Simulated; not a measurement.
# V_O in Li2O (Fm-3m), charge −1

Wanted: the geometry of V_O at charge −1 in Li2O (Fm-3m), and the states that it brings. We take a cell of 81 host atoms with 1 O taken out.

Calculated with an electronic-structure code; plane-wave PAW DFT, PBEsol and r2SCAN; relaxation and single points of a defect supercell at fixed charge in a uniform background.

### Step 1. Starting point

The cell holds 80 atoms: 54 Li and 26 O. Its edges and angles: a = 9.712 Å, b = 9.712 Å, c = 9.712 Å, α = 60.0°, β = 60.0°, γ = 60.0°. It derives from Li2O (space group Fm-3m). Nearest the centre at fractional (0.667, 0.333, 0.667): Li62 at 1.98 Å, Li58 at 1.98 Å, Li44 at 1.98 Å, Li40 at 1.98 Å, Li31 at 1.98 Å, Li34 at 1.98 Å, Li71 at 1.98 Å, Li68 at 1.98 Å. The cell carries charge −1.

Screening for the image-charge correction: ε∞ = 2.94, ε0 = 7.44, from a response run on this crystal (DFPT, PBEsol) at that run's own cell.

The cell's shortest repeat is 9.7 Å.

The run is spin-polarised, with the moment locked to 1 μB.

### Step 2. Relaxation, PBEsol

Each atom starts 0.05 Å or so off its site in a random direction: a symmetric start keeps its symmetry, and would miss off-centre moves and Jahn–Teller distortions. Forces are taken at one point at (¼, ¼, ¼). The cell holds 1 electron more than the neutral one, with a uniform background that keeps it neutral on the whole. The electron count is odd, so at least one spin is unpaired; this run locks the moment at 1 μB.

qm1_M1.relax/input.yaml reads:

```yaml
crystal:
  lattice:
    - [0.0, 6.86718926, 6.86718926]
    - [6.86718926, 0.0, 6.86718926]
    - [6.86718926, 6.86718926, 0.0]
  atoms:
    - { symbol: Li, position: [0.25, 0.25, 0.25] }
    - { symbol: Li, position: [0.08333333, 0.08333333, 0.08333333] }
    - { symbol: O, position: [0.0, 0.0, 0.0] }
    - { symbol: Li, position: [0.25, 0.25, 0.58333333] }
    - { symbol: Li, position: [0.08333333, 0.08333333, 0.41666667] }
    - { symbol: O, position: [0.0, 0.0, 0.33333333] }
    - { symbol: Li, position: [0.25, 0.25, 0.91666667] }
    - { symbol: Li, position: [0.08333333, 0.08333333, 0.75] }
    - { symbol: O, position: [0.0, 0.0, 0.66666667] }
    - { symbol: Li, position: [0.25, 0.58333333, 0.25] }
    - { symbol: Li, position: [0.08333333, 0.41666667, 0.08333333] }
    - { symbol: O, position: [0.0, 0.33333333, 0.0] }
    - { symbol: Li, position: [0.25, 0.58333333, 0.58333333] }
    - { symbol: Li, position: [0.08333333, 0.41666667, 0.41666667] }
    - { symbol: O, position: [0.0, 0.33333333, 0.33333333] }
    - { symbol: Li, position: [0.25, 0.58333333, 0.91666667] }
    - { symbol: Li, position: [0.08333333, 0.41666667, 0.75] }
    - { symbol: O, position: [0.0, 0.33333333, 0.66666667] }
    - { symbol: Li, position: [0.25, 0.91666667, 0.25] }
    - { symbol: Li, position: [0.08333333, 0.75, 0.08333333] }
    - { symbol: O, position: [0.0, 0.66666667, 0.0] }
    - { symbol: Li, position: [0.25, 0.91666667, 0.58333333] }
    - { symbol: Li, position: [0.08333333, 0.75, 0.41666667] }
    - { symbol: O, position: [0.0, 0.66666667, 0.33333333] }
    - { symbol: Li, position: [0.25, 0.91666667, 0.91666667] }
    - { symbol: Li, position: [0.08333333, 0.75, 0.75] }
    - { symbol: O, position: [0.0, 0.66666667, 0.66666667] }
    - { symbol: Li, position: [0.58333333, 0.25, 0.25] }
    - { symbol: Li, position: [0.41666667, 0.08333333, 0.08333333] }
    - { symbol: O, position: [0.33333333, 0.0, 0.0] }
    - { symbol: Li, position: [0.58333333, 0.25, 0.58333333] }
    - { symbol: Li, position: [0.41666667, 0.08333333, 0.41666667] }
    - { symbol: O, position: [0.33333333, 0.0, 0.33333333] }
    - { symbol: Li, position: [0.58333333, 0.25, 0.91666667] }
    - { symbol: Li, position: [0.41666667, 0.08333333, 0.75] }
    - { symbol: O, position: [0.33333333, 0.0, 0.66666667] }
    - { symbol: Li, position: [0.58333333, 0.58333333, 0.25] }
    - { symbol: Li, position: [0.41666667, 0.41666667, 0.08333333] }
    - { symbol: O, position: [0.33333333, 0.33333333, 0.0] }
    - { symbol: Li, position: [0.58333333, 0.58333333, 0.58333333] }
    - { symbol: Li, position: [0.41666667, 0.41666667, 0.41666667] }
    - { symbol: O, position: [0.33333333, 0.33333333, 0.33333333] }
    - { symbol: Li, position: [0.58333333, 0.58333333, 0.91666667] }
    - { symbol: Li, position: [0.41666667, 0.41666667, 0.75] }
    - { symbol: O, position: [0.33333333, 0.33333333, 0.66666667] }
    - { symbol: Li, position: [0.58333333, 0.91666667, 0.25] }
    - { symbol: Li, position: [0.41666667, 0.75, 0.08333333] }
    - { symbol: O, position: [0.33333333, 0.66666667, 0.0] }
    - { symbol: Li, position: [0.58333333, 0.91666667, 0.58333333] }
    - { symbol: Li, position: [0.41666667, 0.75, 0.41666667] }
    - { symbol: O, position: [0.33333333, 0.66666667, 0.33333333] }
    - { symbol: Li, position: [0.58333333, 0.91666667, 0.91666667] }
    - { symbol: Li, position: [0.41666667, 0.75, 0.75] }
    - { symbol: O, position: [0.33333333, 0.66666667, 0.66666667] }
    - { symbol: Li, position: [0.91666667, 0.25, 0.25] }
    - { symbol: Li, position: [0.75, 0.08333333, 0.08333333] }
    - { symbol: O, position: [0.66666667, 0.0, 0.0] }
    - { symbol: Li, position: [0.91666667, 0.25, 0.58333333] }
    - { symbol: Li, position: [0.75, 0.08333333, 0.41666667] }
    - { symbol: O, position: [0.66666667, 0.0, 0.33333333] }
    - { symbol: Li, position: [0.91666667, 0.25, 0.91666667] }
    - { symbol: Li, position: [0.75, 0.08333333, 0.75] }
    - { symbol: O, position: [0.66666667, 0.0, 0.66666667] }
    - { symbol: Li, position: [0.91666667, 0.58333333, 0.25] }
    - { symbol: Li, position: [0.75, 0.41666667, 0.08333333] }
    - { symbol: O, position: [0.66666667, 0.33333333, 0.0] }
    - { symbol: Li, position: [0.91666667, 0.58333333, 0.58333333] }
    - { symbol: Li, position: [0.75, 0.41666667, 0.41666667] }
    - { symbol: O, position: [0.66666667, 0.33333333, 0.33333333] }
    - { symbol: Li, position: [0.91666667, 0.58333333, 0.91666667] }
    - { symbol: Li, position: [0.75, 0.41666667, 0.75] }
    - { symbol: Li, position: [0.91666667, 0.91666667, 0.25] }
    - { symbol: Li, position: [0.75, 0.75, 0.08333333] }
    - { symbol: O, position: [0.66666667, 0.66666667, 0.0] }
    - { symbol: Li, position: [0.91666667, 0.91666667, 0.58333333] }
    - { symbol: Li, position: [0.75, 0.75, 0.41666667] }
    - { symbol: O, position: [0.66666667, 0.66666667, 0.33333333] }
    - { symbol: Li, position: [0.91666667, 0.91666667, 0.91666667] }
    - { symbol: Li, position: [0.75, 0.75, 0.75] }
    - { symbol: O, position: [0.66666667, 0.66666667, 0.66666667] }
  host:
    repeats: [3, 3, 3]
    atoms:
      - { symbol: Li, position: [0.75, 0.75, 0.75] }
      - { symbol: Li, position: [0.25, 0.25, 0.25] }
      - { symbol: O, position: [0.0, 0.0, 0.0] }
total_charge: -1
basis:
  ecutwfc: 420
  xc_grid: 2
hamiltonian:
  xc: pbesol
  pseudopotentials: { kind: paw, paw: { folder: soft_1 }, xc_functional: pbe }
kpoints:
  mp_grid: { grid: [1, 1, 1], shift: [0.25, 0.25, 0.25] }
magnetization:
  spin_polarized: true
  initial_magnetization: 1
  spin_locking: { lock_magnetization: hard }
scf:
  occupations: { method: fixed }
  max_iter: 100
output:
  forces: true
  charged_corrections:
    epsilon: 2.94
    static_epsilon: 7.44
    defect_position: [0.666667, 0.333333, 0.666667]
relax:
  f_tol: 0.02
  max_steps: 80
  random_displacement: { amplitude: 0.05, seed: 5457 }
checkpoint:
  write: "../qm1_M1.relax.run"
  compress: false
  write_wavefunctions: true
  write_every: 100000
```

Started as:

```
dft run input.yaml --threads 4 --pin off --max-ram 7536MiB --backend cpu --events-out ev --progress --plain --runs-dir out
```

Numbers of over 12 decimals in the logs are rounded to 6 here.

The log of the run:

```text
[... repeated set-up lines and file paths are left out, and long positions are rounded to six places ...]
Engine: dft, aarch64-unknown-linux-gnu
Pseudopotentials: kind: paw
Pseudopotential: Li, paw, valence charge 3, recommended cutoff 420 eV (normal), soft_1/Li.paw
Pseudopotential: O, paw, valence charge 6, recommended cutoff 420 eV (normal), soft_1/O.paw
Functional definition: PBEsol
  exchange = pbesol_x
  correlation = pbesol_c
Crystal: 80 atoms, lattice volume = 647.690 Å³
Basis set: ecut = 420 eV, 12627 PW (Γ), exchange–correlation on 144×144×144 points (8 copies of the dense FFT grid, shifted against one another)
Bands: 240, of which v1, the nominal top of the filled ones, is band 160 counted from 1 (159 counted from 0)
Symmetry: 1 space group operations
k-points: 1
Non-local potential: Li, projectors of the file, l = 0: 3, l = 1: 2, l = 2: 1
Non-local potential: O, projectors of the file, l = 0: 2, l = 1: 2, l = 2: 1
PAW form: soft (Blöchl's): semilocal exchange-correlation on the pseudo side does not see the compensation charge
PAW frozen core: O, regenerated for the run's functional, and the local potential with it (the file was generated under x = pbe(κ = 0.804, μ = 0.219515), c = pbe(β = 0.066725))
PAW one-centre angular grid: Li, 110 points (default); XC on 64 Gauss nodes
PAW one-centre angular grid: O, 110 points (default); XC on 64 Gauss nodes
Initial density: superposition of atomic densities (chi_scale 0.1, normalization cell, long waves kept (reshape's long-wave potential 0.37 eV rms))
Starting moments: Σ|m| = 1 μB on 80 of 80 sites
Initial wavefunctions: pseudopotential atomic-orbital guess
Functional: x = pbesol(κ = 0.804, μ = 0.123457), c = pbesol(β = 0.046)
SCF iter   1: F=—  HF=-25612.882212 eV  |F-HF|=—  |Δ(HF+E_count)|=         —  Δρ=2.69e-2 (↑2.51e-2 ↓2.69e-2)  dr2=1.43e1  dr2_m=3.95e-2  M=1.000 μB ∫|m|=1.007 μB  β_m=0.30  ethr=3.10e-3  ⟨swp⟩=4.0  Hψ=1518  notcnv=0  defer=152
preconditioner: auto → Resta (q_TF=auto, 2.425 Å⁻¹)  ε∞=2.9  [insulator: Δε(μ)=0.186 eV  Ē_g=15.243 eV  n_scr=168 (ndim 8)  ℏωp=21.2 eV  f_vac=0.000  ε∞_Penn≈2.9]
spin=Collinear: Resta preconditioning applied to the charge; magnetization (m = ρ↑ − ρ↓) channel mixes plain (no charge-response kernel on spin).
SCF iter   2: F=—  HF=-25611.671858 eV  |F-HF|=—  |Δ(HF+E_count)|=    1.21e0  Δρ=1.83e-2 (↑1.67e-2 ↓1.83e-2)  dr2=6.94e0  dr2_m=1.62e-2  M=1.000 μB ∫|m|=1.013 μB  β_m=0.61  ethr=3.10e-3  ⟨swp⟩=2.0  Hψ=507  notcnv=0  defer=150
SCF iter   3: F=—  HF=-25612.777683 eV  |F-HF|=—  |Δ(HF+E_count)|=    1.11e0  Δρ=7.67e-3 (↑7.67e-3 ↓7.45e-3)  dr2=9.02e-1  dr2_m=3.25e-3  M=1.000 μB ∫|m|=1.080 μB  β_m=0.57  ethr=2.18e-3  ⟨swp⟩=2.0  Hψ=508  notcnv=0  defer=152
SCF iter   4: F=—  HF=-25612.695174 eV  |F-HF|=—  |Δ(HF+E_count)|=   8.25e-2  Δρ=1.56e-3 (↑1.56e-3 ↓1.36e-3)  dr2=7.94e-2  dr2_m=1.71e-3  M=1.000 μB ∫|m|=1.119 μB  β_m=0.79  ethr=2.83e-4  ⟨swp⟩=2.0  Hψ=593  notcnv=0  defer=152
SCF iter   5: F=—  HF=-25612.715946 eV  |F-HF|=—  |Δ(HF+E_count)|=   2.08e-2  Δρ=6.77e-4 (↑5.74e-4 ↓6.77e-4)  dr2=8.17e-3  dr2_m=1.43e-4  M=1.000 μB ∫|m|=1.165 μB  β_m=0.74  ethr=2.49e-5  ⟨swp⟩=2.5  Hψ=497  notcnv=0  defer=157
SCF iter   6: F=—  HF=-25612.716379 eV  |F-HF|=—  |Δ(HF+E_count)|=   4.33e-4  Δρ=3.50e-4 (↑3.50e-4 ↓3.12e-4)  dr2=2.28e-3  dr2_m=4.63e-5  M=1.000 μB ∫|m|=1.172 μB  β_m=0.70  ethr=2.56e-6  ⟨swp⟩=2.0  Hψ=703  notcnv=0  defer=157
SCF iter   7: F=—  HF=-25612.716351 eV  |F-HF|=—  |Δ(HF+E_count)|=   2.83e-5  Δρ=8.44e-5 (↑8.44e-5 ↓6.90e-5)  dr2=1.00e-4  dr2_m=5.56e-6  M=1.000 μB ∫|m|=1.176 μB  β_m=0.81  ethr=7.15e-7  ⟨swp⟩=2.0  Hψ=544  notcnv=0  defer=157
SCF iter   8: F=—  HF=-25612.716455 eV  |F-HF|=—  |Δ(HF+E_count)|=   1.04e-4  Δρ=3.07e-5 (↑3.07e-5 ↓2.42e-5)  dr2=1.68e-5  dr2_m=5.85e-7  M=1.000 μB ∫|m|=1.179 μB  β_m=0.82  ethr=3.14e-8  ⟨swp⟩=2.0  Hψ=542  notcnv=0  defer=157
SCF iter   9: F=—  HF=-25612.716461 eV  |F-HF|=—  |Δ(HF+E_count)|=   6.29e-6  Δρ=1.65e-5 (↑1.65e-5 ↓1.59e-5)  dr2=5.29e-6  dr2_m=5.45e-8  M=1.000 μB ∫|m|=1.180 μB  β_m=0.70  ethr=3.13e-9  ⟨swp⟩=3.0  Hψ=1018  notcnv=0
SCF iter  10: F=-25612.716460 eV  HF=-25612.716460 eV  |F-HF|=9.46e-9  |Δ(HF+E_count)|=   7.47e-7  Δρ=2.44e-6 (↑2.44e-6 ↓2.09e-6)  dr2=1.26e-7  dr2_m=7.77e-9  M=1.000 μB ∫|m|=1.181 μB  ethr=1.66e-9  ⟨swp⟩=3.0  Hψ=888  notcnv=0
SCF 1 converged in 10 iterations: F = -25612.716460 eV  dr2 = 1.26e-7
  greatest PAW one-centre occupation: 1.000 electrons in one spin orbital (limit 2), on the Li atom at site 77 (counted from 0), in its partial waves of l = 0
relax step   1: F+E_penalty+E_count = -25612.71646029 eV  Δ(F+E_penalty+E_count) = +0.000e0 eV  max|allowed force component| = 6.432e-1 eV/Å  Δτ_max = 0.0000 Å  (10 SCF iters, dr2 threshold 1.00e-5 eV, accepted)
[... the SCF cycles and remarks between the steps are left out from here to the last step ...]
relax step   2: F+E_penalty+E_count = -25613.24822769 eV  Δ(F+E_penalty+E_count) = -5.318e-1 eV  max|allowed force component| = 3.682e-1 eV/Å  Δτ_max = 0.0674 Å  (7 SCF iters, dr2 threshold 2.59e-5 eV, accepted)
relax step   3: F+E_penalty+E_count = -25613.55941849 eV  Δ(F+E_penalty+E_count) = -3.112e-1 eV  max|allowed force component| = 6.203e-2 eV/Å  Δτ_max = 0.0702 Å  (7 SCF iters, dr2 threshold 8.47e-6 eV, accepted)
relax step   4: F+E_penalty+E_count = -25613.56353804 eV  Δ(F+E_penalty+E_count) = -4.120e-3 eV  max|allowed force component| = 3.117e-2 eV/Å  Δτ_max = 0.0166 Å  (8 SCF iters, accepted)
relax step   5: F+E_penalty+E_count = -25613.56402281 eV  Δ(F+E_penalty+E_count) = -4.848e-4 eV  max|allowed force component| = 2.988e-2 eV/Å  Δτ_max = 0.0228 Å  (8 SCF iters, accepted)
SCF iter   1: F=—  HF=-25613.564575 eV  |F-HF|=—  |Δ(HF+E_count)|=         —  Δρ=2.62e-4 (↑2.38e-4 ↓2.62e-4)  dr2=8.30e-4  dr2_m=4.32e-6  M=1.000 μB ∫|m|=1.165 μB  β_m=0.30  ethr=3.09e-6  ⟨swp⟩=5.0  Hψ=812  notcnv=0  defer=157
SCF iter   2: F=—  HF=-25613.564733 eV  |F-HF|=—  |Δ(HF+E_count)|=   1.58e-4  Δρ=1.86e-4 (↑1.67e-4 ↓1.86e-4)  dr2=3.88e-4  dr2_m=2.49e-6  M=1.000 μB ∫|m|=1.165 μB  β_m=0.61  ethr=2.60e-7  ⟨swp⟩=1.0  Hψ=496  notcnv=0  defer=154
SCF iter   3: F=—  HF=-25613.564940 eV  |F-HF|=—  |Δ(HF+E_count)|=   2.07e-4  Δρ=4.71e-5 (↑4.54e-5 ↓4.71e-5)  dr2=4.26e-5  dr2_m=1.82e-7  M=1.000 μB ∫|m|=1.165 μB  β_m=0.56  ethr=1.22e-7  ⟨swp⟩=2.0  Hψ=548  notcnv=0  defer=148
SCF iter   4: F=—  HF=-25613.565586 eV  |F-HF|=—  |Δ(HF+E_count)|=   6.46e-4  Δρ=9.24e-6 (↑9.24e-6 ↓7.69e-6)  dr2=2.30e-6  dr2_m=5.26e-8  M=1.000 μB ∫|m|=1.165 μB  β_m=0.76  ethr=1.33e-8  ⟨swp⟩=2.0  Hψ=533  notcnv=0  defer=148
SCF iter   5: F=—  HF=-25613.565586 eV  |F-HF|=—  |Δ(HF+E_count)|=   2.05e-7  Δρ=3.32e-6 (↑3.10e-6 ↓3.32e-6)  dr2=2.27e-7  dr2_m=3.43e-9  M=1.000 μB ∫|m|=1.165 μB  β_m=0.75  ethr=7.22e-10  ⟨swp⟩=2.0  Hψ=493  notcnv=0  defer=148
iter 6 did not close the SCF: its close was put off for a magnetic moment that had not settled (scf_convergence_deferred on its scf_iter line)
SCF iter   6: F=-25613.565586 eV  HF=-25613.565586 eV  |F-HF|=4.73e-8  |Δ(HF+E_count)|=   6.92e-9  Δρ=1.98e-6 (↑1.98e-6 ↓1.73e-6)  dr2=7.10e-8  dr2_m=7.21e-10  M=1.000 μB ∫|m|=1.165 μB  β_m=0.66  ethr=3.13e-11  ⟨swp⟩=3.0  Hψ=1010  notcnv=0
SCF iter   7: F=-25613.565586 eV  HF=-25613.565586 eV  |F-HF|=5.71e-10  |Δ(HF+E_count)|=   9.58e-9  Δρ=3.55e-7 (↑3.55e-7 ↓3.18e-7)  dr2=2.53e-9  dr2_m=1.79e-10  M=1.000 μB ∫|m|=1.165 μB  ethr=2.23e-11  ⟨swp⟩=1.0  Hψ=1023  notcnv=0
SCF 6 converged in 7 iterations: F = -25613.565586 eV  dr2 = 2.53e-9
relax step   6: F+E_penalty+E_count = -25613.56558648 eV  Δ(F+E_penalty+E_count) = -1.564e-3 eV  max|allowed force component| = 4.958e-3 eV/Å  Δτ_max = 0.0141 Å  (7 SCF iters, accepted)
NSCF: frozen V_eff on 1 k-points
the band table was solved once a step of the walk had ended and its energy, with any forces and stress, was formed, with the checks that follow a solve (2319 applications of the Hamiltonian). They found nothing against the state; [...]
SCF converged after 7 iterations
Stability checked in part: among states of this total moment the steps that led to this state did not find it unstable. No probe was made; neither looks for a lower state of another moment (fixed_total_moment; see scf.lower_state_search)
Magnetization: 1.0000 μB (160.0000 up, 159.0000 down)
Absolute magnetization: 1.1610 μB (∫|ρ↑−ρ↓|, with the PAW one-centre terms)
Spin contamination: 0.0021 ħ² per cell (⟨S²⟩ above its minimum at these occupations)
Per-site moments (μB) at R_I (Å): [(0.0026757, 0.809630), (0.00191373, 0.811067), (-0.00106047, 0.810973), [... 77 left out ...]
Free energy (F): -25613.565586 eV
Harris-Foulkes:  -25613.565586 eV  (|F-HF|=5.71e-10)
Internal energy: -25613.565586 eV  (E = F + TS)
E sigma→0 (E₀):  -25613.565586 eV
Fermi energy:    8.016125 (↑ 8.016125, ↓ 5.634564) eV
--- Per-component energies (eV) ---
  E_band       = -4628.182933
  E_kinetic    = 5373.882273
  E_local      = -15589.400601  (includes V_loc(G=0)·N_el)
  E_nonlocal   = 337.753585
  E_hartree    = 5168.630325
  E_xc         = -2379.671409
  E_vxc        = -3064.204560  (∫ρ·V_xc dr)
  E_paw        = -5308.655613  (= ΣΔE_a)
  E_vpaw       = -2023.509555  (= ΣTr[D̂ρ^β])
  E_aug_tail   = 0.036479  (compensation charges beyond the density's cutoff)
  E_ewald      = -13217.058111
  E_core_change = 0.917486  (= ΣΔE_core)
  E_smearing   = -0.000000  (= −TS)
  E_closure    = -0.000000  (closes the sum)
  E_deformation_potential = -17.603266  (in the stress; not in F)
  Σ components = -25613.565586   (vs F -25613.565586, Δ=0.00e0)
--- Forces (eV/Å), atoms counted from 1 ---
  atom   1  Li    -0.00100900     0.00088811     0.00072738
  atom   2  Li    -0.00103111    -0.00119663    -0.00037764
  [... 28 atoms left out ...]
  atom  31  Li    -0.00274315    -0.00229705    -0.00146166
  [... 2 atoms left out ...]
  atom  34  Li    -0.00126616    -0.00038696     0.00142656
  [... 5 atoms left out ...]
  atom  40  Li    -0.00387306     0.00297493    -0.00385174
  [... 3 atoms left out ...]
  atom  44  Li    -0.00122898     0.00008908     0.00195526
  [... 13 atoms left out ...]
  atom  58  Li     0.00235781    -0.00267169    -0.00163853
  [... 3 atoms left out ...]
  atom  62  Li     0.00202267    -0.00158388     0.00058184
  [... 3 atoms left out ...]
  atom  66  O     -0.00229218    -0.00326695     0.00118477
  [... 1 atom left out ...]
  atom  68  Li     0.00209381     0.00089476    -0.00096634
  [... 2 atoms left out ...]
  atom  71  Li     0.00420011     0.00356623     0.00478013
  [... 8 atoms left out ...]
  atom  80  O     -0.00022330     0.00226241    -0.00058936
  max |Σ_I F_I| component: 3.44e-6 eV/Å
--- Charged-cell corrections in eV (Makov–Payne, q = -1.000 e, ε = 7.440) ---
  F (periodic)     = -25613.565586  (uncorrected; the corrections below are reported, never added to it)
  E_corr1          = +0.323047  (monopole, q²α_M/2εL)
  F Makov-Payne    = -25613.242539  (F + E_corr1; no measured alignment; for a localised charge, not one spread in a band: unchecked)
  no potential alignment in this run, which stands beside a crystal: run the host's input off dft write-host-input, and read the two finished runs by dft place-levels (neither reads a slab, a wire or a sheet, whose cell leaves a vacuum)
--- Band table (eV) ---
  k-point 0 ↑: bands = ["-39.4577", "-39.4056", "-39.3869", "-39.3862", [... 232 left out ...] "15.9678", "16.0159", "16.0285", "16.0288"]
  k-point 0 ↓: bands = ["-39.4537", "-39.4015", "-39.3834", "-39.3827", [... 232 left out ...] "16.0153", "16.0708", "16.0941", "16.0946"]
--- Relaxed structure (6 steps of the walk, 6 accepted, 0 SCFs on fresh bases) ---
  F+E_penalty+E_count = -25613.56558648 eV   max|allowed force component| = 4.958e-3 eV/Å
  atoms:
    - { symbol: Li, position: [0.249265, 0.250393, 0.249967] }
    - { symbol: Li, position: [0.084405, 0.081494, 0.085040] }
    [... 28 atoms left out ...]
    - { symbol: Li, position: [0.577142, 0.243985, 0.577845] }
    [... 2 atoms left out ...]
    - { symbol: Li, position: [0.581679, 0.248554, 0.922803] }
    [... 5 atoms left out ...]
    - { symbol: Li, position: [0.581608, 0.589371, 0.582256] }
    [... 3 atoms left out ...]
    - { symbol: Li, position: [0.410606, 0.417829, 0.751559] }
    [... 13 atoms left out ...]
    - { symbol: Li, position: [0.922340, 0.248497, 0.582295] }
    [... 3 atoms left out ...]
    - { symbol: Li, position: [0.751015, 0.077334, 0.751565] }
    [... 3 atoms left out ...]
    - { symbol: O, position: [0.666325, 0.333162, 0.005464] }
    [... 1 atom left out ...]
    - { symbol: Li, position: [0.750934, 0.417784, 0.411294] }
    [... 2 atoms left out ...]
    - { symbol: Li, position: [0.755440, 0.422317, 0.756044] }
    [... 8 atoms left out ...]
    - { symbol: O, position: [0.666289, 0.671756, 0.666889] }
```

Wall time 95 s (4 threads of Arm Neoverse V1, shared host); peak memory 2 GiB.

Step by step:

```tsv
step	energy less that of the first step (eV)	largest force component (eV/Å)
1	0.0000	0.6432
2	-0.5318	0.3682
3	-0.8430	0.0620
4	-0.8471	0.0312
5	-0.8476	0.0299
6	-0.8491	0.0050
```

The atoms that moved most (Å, from the sites as typed, ahead of the random displacement, the mean shift of all atoms taken out):

```tsv
atom	dx	dy	dz	length
Li31	-0.080	-0.080	-0.081	0.139
Li71	0.079	0.079	0.079	0.137
O63	-0.036	0.001	-0.036	0.050
Li40	0.033	-0.019	0.033	0.050
O80	0.035	-0.001	0.035	0.050
O66	0.035	0.036	0.000	0.050
O45	0.000	-0.036	-0.035	0.050
O18	-0.001	0.035	0.035	0.050
```

The largest force component ends at 0.0050 eV/Å, within the tolerance of 0.02 eV/Å. The energy fell by 0.85 eV, counted from the randomly displaced start.

The atoms nearest to the centre after the run:

```tsv
atom	distance (Å)
Li68	2.025
Li58	2.027
Li62	2.030
Li40	2.030
Li44	2.030
Li34	2.031
Li71	2.118
Li31	2.123
```

(Part 1 of 2 ends here.)

[Logs are printed without paths, hosts, clocks, repeated set-up lines and the standing remarks that a program may print on its own settings, such as how far it seeks lower states.]

[Hosts, paths, dates, database ids (printed as entryN), source tags and the programs' standing remarks are cut or masked in the printed files.]

[A defect's name tells the site on which it was built; relaxed atoms can leave that site.]

[For some hosts the program warned that the k-mesh of the response run may be too coarse for force constants and the static dielectric constant; such warnings are not shown here.]
